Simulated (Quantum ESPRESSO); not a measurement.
Entries from a set of simulations; values are calculated unless marked as measured. Some values are withheld and marked by numbers in brackets.

```json
{"subject": "Angle-resolved view of monolayer Bi2Se3, strain -1 %", "lattice_ang": [[4.1016, 0.0, 0.0], [-2.0508, 3.5521, 0.0], [0.0, 0.0, 21.9662]], "atoms": [["Se", 0.3333, 0.6667, 0.6576], ["Bi", 0.0, 0.0, 0.5863], ["Se", 0.6667, 0.3333, 0.5], ["Bi", 0.3333, 0.6667, 0.4137], ["Se", 0.0, 0.0, 0.3424]], "method": "DFT, PBEsol, plane waves, norm-conserving PseudoDojo pseudopotentials, scalar-relativistic", "program": "Quantum ESPRESSO 7.5", "settings_of_one_run": "cutoff 1170.1 eV, 6×6×1 k-mesh, fd occupations, smearing width 0.02 eV, dojo-sr-pbesol-0.4.1-standard, 49 bands, spectral half width 0.1 eV, supercell matrix ([1, 0, 0], [0, 1, 0], [0, 0, 1]), weights of the smooth orbitals' plane-wave coefficients, renormalised", "notes": "Spin–orbit coupling is left out, which matters for the heavy atoms here. The affinity uses the Kohn–Sham gap, which is too small, so the true affinity is lower and the true ionisation potential usually higher.", "results": {"ionisation_potential": "[2]", "electron_affinity_kohn_sham": "[1]"}}
```

Fill in the bracketed values.

[1] electron affinity (Kohn–Sham) (Bi2Se3): 5.14 eV. The valence top of monolayer Bi2Se3, strain -1 % lies 5.96 eV below the vacuum and the lowest empty level 5.14 eV.
[2] ionisation potential (Bi2Se3): 5.96 eV. The valence top of monolayer Bi2Se3, strain -1 % lies 5.96 eV below the vacuum and the lowest empty level 5.14 eV.

Wall times in the study that this comes from, which may hold more runs than are used here (Bi2Se3, 5 atoms, cutoff 1170.1 eV), on shared hosts:

| program | run | level | k-mesh | hardware | wall time |
| --- | --- | --- | --- | --- | --- |
| Quantum ESPRESSO's pw.x | relaxation of atoms | PBEsol+D3(BJ) | 6×6×1 | 4 MPI ranks of Intel Xeon at 2.70GHz | 15 min |
| Quantum ESPRESSO's pw.x | SCF | PBEsol | 6×6×1 | 4 MPI ranks of Intel Xeon at 2.70GHz | 3 min |
| Quantum ESPRESSO's pp.x and average.x | post-processing | PBEsol | 6×6×1 | 1 thread of Intel Xeon at 2.70GHz | 4.6 s |
| Quantum ESPRESSO's pw.x | bands at fixed density | PBEsol | – | 4 MPI ranks of Intel Xeon at 2.70GHz | 5.1 min |

Each time is that of one step. Some steps read the files of earlier runs, which need not all be listed here.

[Logs are printed without paths, hosts, clocks, repeated set-up lines and the standing remarks that a program may print on its own settings, such as how far it seeks lower states.]

[Hosts, paths, dates, database ids (printed as entryN), source tags and the programs' standing remarks are cut or masked in the printed files.]

[Maps of the electrostatic potential energy from the unnamed code leave out the sawtooth potential of an applied field or a dipole correction, so their vacuum need not be flat; work functions include it.]
